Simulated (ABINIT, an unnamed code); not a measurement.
# KZnF3 (Pm-3m): G0W0 on several meshes in ABINIT, part 2 of 2

Wanted: mesh dependence and cost of G0W0 for KZnF3 (Pm-3m).

ABINIT 10.8.3.22 (patched build); LDA and many-body steps on it, plane waves. Known limits of the many-body steps: not at the basis limit; d shell near the gap, gap tends to lie low; coarse k mesh.

So far. Step 4 (2×2×2): The gap on the mesh goes from 3.74 eV to 7.88 eV, a correction of +4.15 eV. Step 5 (Empty states on the mesh, 4×4×4 mesh, 75 bands): On this mesh the gap is 3.736 eV.

## Step 7: 4×4×4

This step: G0W0 on LDA, plane waves, norm-conserving pseudopotentials.

run.abi reads:

```
acell 3*1.0 Angstrom
rprim 
  4.050000000000 0.000000000000 0.000000000000
  0.000000000000 4.050000000000 0.000000000000
  0.000000000000 0.000000000000 4.050000000000
ntypat 3
znucl 19 30 9
natom 5
typat 1 2 3 3 3
xred 
  0.000000000000 0.000000000000 0.000000000000
  0.500000000000 0.500000000000 0.500000000000
  0.500000000000 0.500000000000 0.000000000000
  0.000000000000 0.500000000000 0.500000000000
  0.500000000000 0.000000000000 0.500000000000
pp_dirpath "pseudos"
pseudos "K.upf, Zn.upf, F.upf"
ecut 36
ngkpt 4 4 4
nshiftk 1
shiftk 0 0 0
kptopt 1
chksymbreak 0
istwfk *1
occopt 1
irdwfk 1
optdriver 4
nband 69
gwcalctyp 0
ecutsigx 36
symsigma 1
nkptgw 2
kptgw 
  0.5000000000 0.5000000000 0.5000000000
  0.0000000000 0.0000000000 0.0000000000
bdgw 
  24 28
  23 28
ecuteps 4.2
irdscr 1
ppmodel 1
indata_prefix "in"
outdata_prefix "out"
tmpdata_prefix "tmp"
```

Run with:

```bash
> abinit run.abi > log
```

Numbers of over 12 decimals in the logs are rounded to 6 here.

The log of the run:

```text
.Version 10.8.3.22 of ABINIT. v10.8.2 released Aug 2026.

 Symmetries : space group Pm -3 m (#221); Bravais cP (primitive cubic)
[... echo of the input left out ...]
== DATASET  1 ==================================================================
-   mpi_nproc: 1, omp_nthreads: -1 (-1 if OMP is not activated)

--- !DatasetInfo
iteration_state: {dtset: 1, }
dimensions: {natom: 5, nkpt: 10, mband: 69, nsppol: 1, nspinor: 1, nspden: 1, mpw: 4680, }
cutoff_energies: {ecut:  36.0, pawecutdg:  -1.0, }
electrons: {nelect:   5.00000000E+01, charge:   0.00000000E+00, occopt:   1.00000000E+00, tsmear:   1.00000000E-02, }

 SIGMA: Calculation of the GW corrections

 Based on a program developped by R.W. Godby, V. Olevano, G. Onida, and L. Reining.
 Incorporated in ABINIT by V. Olevano, G.-M. Rignanese, and M. Torrent.
.Using double precision arithmetic ; gwpc =  8

[... cell and pseudopotentials left out ...]
--------------------------------------------------------------------------------

 ==== K-mesh for the wavefunctions ====
 Number of points in the irreducible wedge :    10
[... list of points left out ...]
 Together with 48 symmetry operations and time-reversal symmetry
 yields    64 points in the full Brillouin Zone.

 ==== Q-mesh for screening function ====
 Number of points in the irreducible wedge :    10
[... list of points left out ...]
 Together with 48 symmetry operations and time-reversal symmetry
 yields    64 points in the full Brillouin Zone.

 vcoul_init : cutoff-mode = AUXILIARY_FUNCTION
 q-points for optical limit:   1
     1)      0.000010    0.000020    0.000030
 setmesh: FFT mesh size selected  =    45x   45x   45
          total number of points  =        91125

 Number of electrons calculated from density =   50.0000; Expected =   50.0000
[...]
number of omega for Sigma on real axis              0
 max omega for Sigma on real axis  [eV]           0.00
 zcut for avoiding poles [eV]                     0.10

 EPSILON^-1 parameters (SCR file):
 dimension of the eps^-1 matrix on file            179
 dimension of the eps^-1 matrix used               179
 number of plane-waves for wavefunctions          4625
 number of bands                                    69
 number of q-points in IBZ                          10
 number of frequencies                               2
 number of real frequencies                          1
 number of imag frequencies                          1

 matrix elements of self-energy operator (all in [eV])

 Perturbative Calculation

--- !SelfEnergy_ee
iteration_state: {dtset: 1, }
kpoint     : [   0.500,    0.500,    0.500, ]
spin       : 1
KS_gap     :    8.371
QP_gap     :   13.000
Delta_QP_KS:    4.630
data: !SigmaeeData |
     Band     E0 <VxcDFT>   SigX SigC(E0)      Z dSigC/dE  Sig(E)    E-E0       E
       24   1.578 -28.882 -36.688   5.374   0.817  -0.223 -30.870  -1.988  -0.410
       25   1.578 -28.882 -36.688   5.374   0.817  -0.223 -30.870  -1.988  -0.410
       26   9.949 -11.847  -5.893  -2.960   0.882  -0.134  -9.206   2.642  12.590
[...]
--- !SelfEnergy_ee
iteration_state: {dtset: 1, }
kpoint     : [   0.000,    0.000,    0.000, ]
spin       : 1
KS_gap     :    5.433
QP_gap     :    9.494
Delta_QP_KS:    4.061
data: !SigmaeeData |
     Band     E0 <VxcDFT>   SigX SigC(E0)      Z dSigC/dE  Sig(E)    E-E0       E
[...]
27  10.205 -10.306  -4.505  -2.835   0.893  -0.120  -7.658   2.648  12.853
       28  10.205 -10.306  -4.505  -2.835   0.893  -0.120  -7.658   2.648  12.853

== END DATASET(S) ==============================================================
================================================================================

 -outvars: echo values of variables after computation  --------
           etotal      0.0000000000E+00
            nband          69
             nkpt          10
          spgroup         221
 [... the other variables as echoed above ...]

 Calculation completed.
```

Numbers from this step:

```
G0W0 gap on the points computed              : 7.968 eV
starting gap on the mesh                     : 3.736 eV
k of the valence top                         : 0.5, 0.5, 0.5
k of the conduction bottom                   : 0, 0, 0
Z at the valence top                         : 0.817
Z at the conduction bottom                   : 0.874
least direct G0W0 gap on the computed points : 9.494 eV
```

Against G0W0 in ABINIT (2×2×2 mesh, 69 bands, screening to 114.3 eV, Godby-Needs plasmon pole), the gap moves by +0.085 eV.

## Step 8: Side by side

```
  run   mesh  bands  screening cutoff (eV)  DFT gap (eV)  gap on the mesh (eV)  direct (eV)  ε∞ used
2×2×2  2×2×2     69                  114.3         3.736                 7.883        9.416     2.40
4×4×4  4×4×4     69                  114.3         3.736                 7.968        9.494     2.34
```

## Step 9: Results

| Item | Value |
| --- | --- |
| 2×2×2 | 7.883 eV |
| 4×4×4 | 7.968 eV |
| known limits | not at the basis limit; d shell near the gap, gap tends to lie low; coarse k mesh |

4×4×4: +0.085 eV against 2×2×2. Bands and cutoff are finite, so the gap is not at the basis limit. The miss can reach some tenths of an eV and take either sign; the mesh is an error of its own. In the G0W0 runs levels were corrected at 2 k points alone, so a gap called «on the mesh» is the least over those, and an edge elsewhere would be missed. The 2×2×2 mesh is coarse for this cell, which bears on the long-range parts of exchange and screening. This is the ideal cubic cell; many perovskites, halides above all, are cubic only on average, and local tilts or off-centring can widen the gap. A d shell, filled or nearly so, lies near the gap. One-shot GW converges very slowly in bands there, not always from below, and on a semilocal start the gap tends to come out low; starts rich in exact exchange can overshoot instead.

[Paths, hosts, dates, memory and timing lines, banners, echoed tables and standing remarks are left out of the program output.]

[Logs are printed without paths, hosts, clocks, repeated set-up lines and the standing remarks that a program may print on its own settings, such as how far it seeks lower states.]

[Runs of the session that timed out or met a known fault of the program may be left out.]

[Hosts, paths, dates, database ids (printed as entryN), source tags and the programs' standing remarks are cut or masked in the printed files.]

[G0W0 gaps are taken among the corrected bands and points alone; a level outside them can change the order at an edge.]

[Where the unnamed code stands beside ABINIT at settings called matched, ABINIT's density can come from a denser mesh and the files from another edition; pairs whose starting gaps differed by over 0.03 eV were left out, so agreement reads better than it is.]
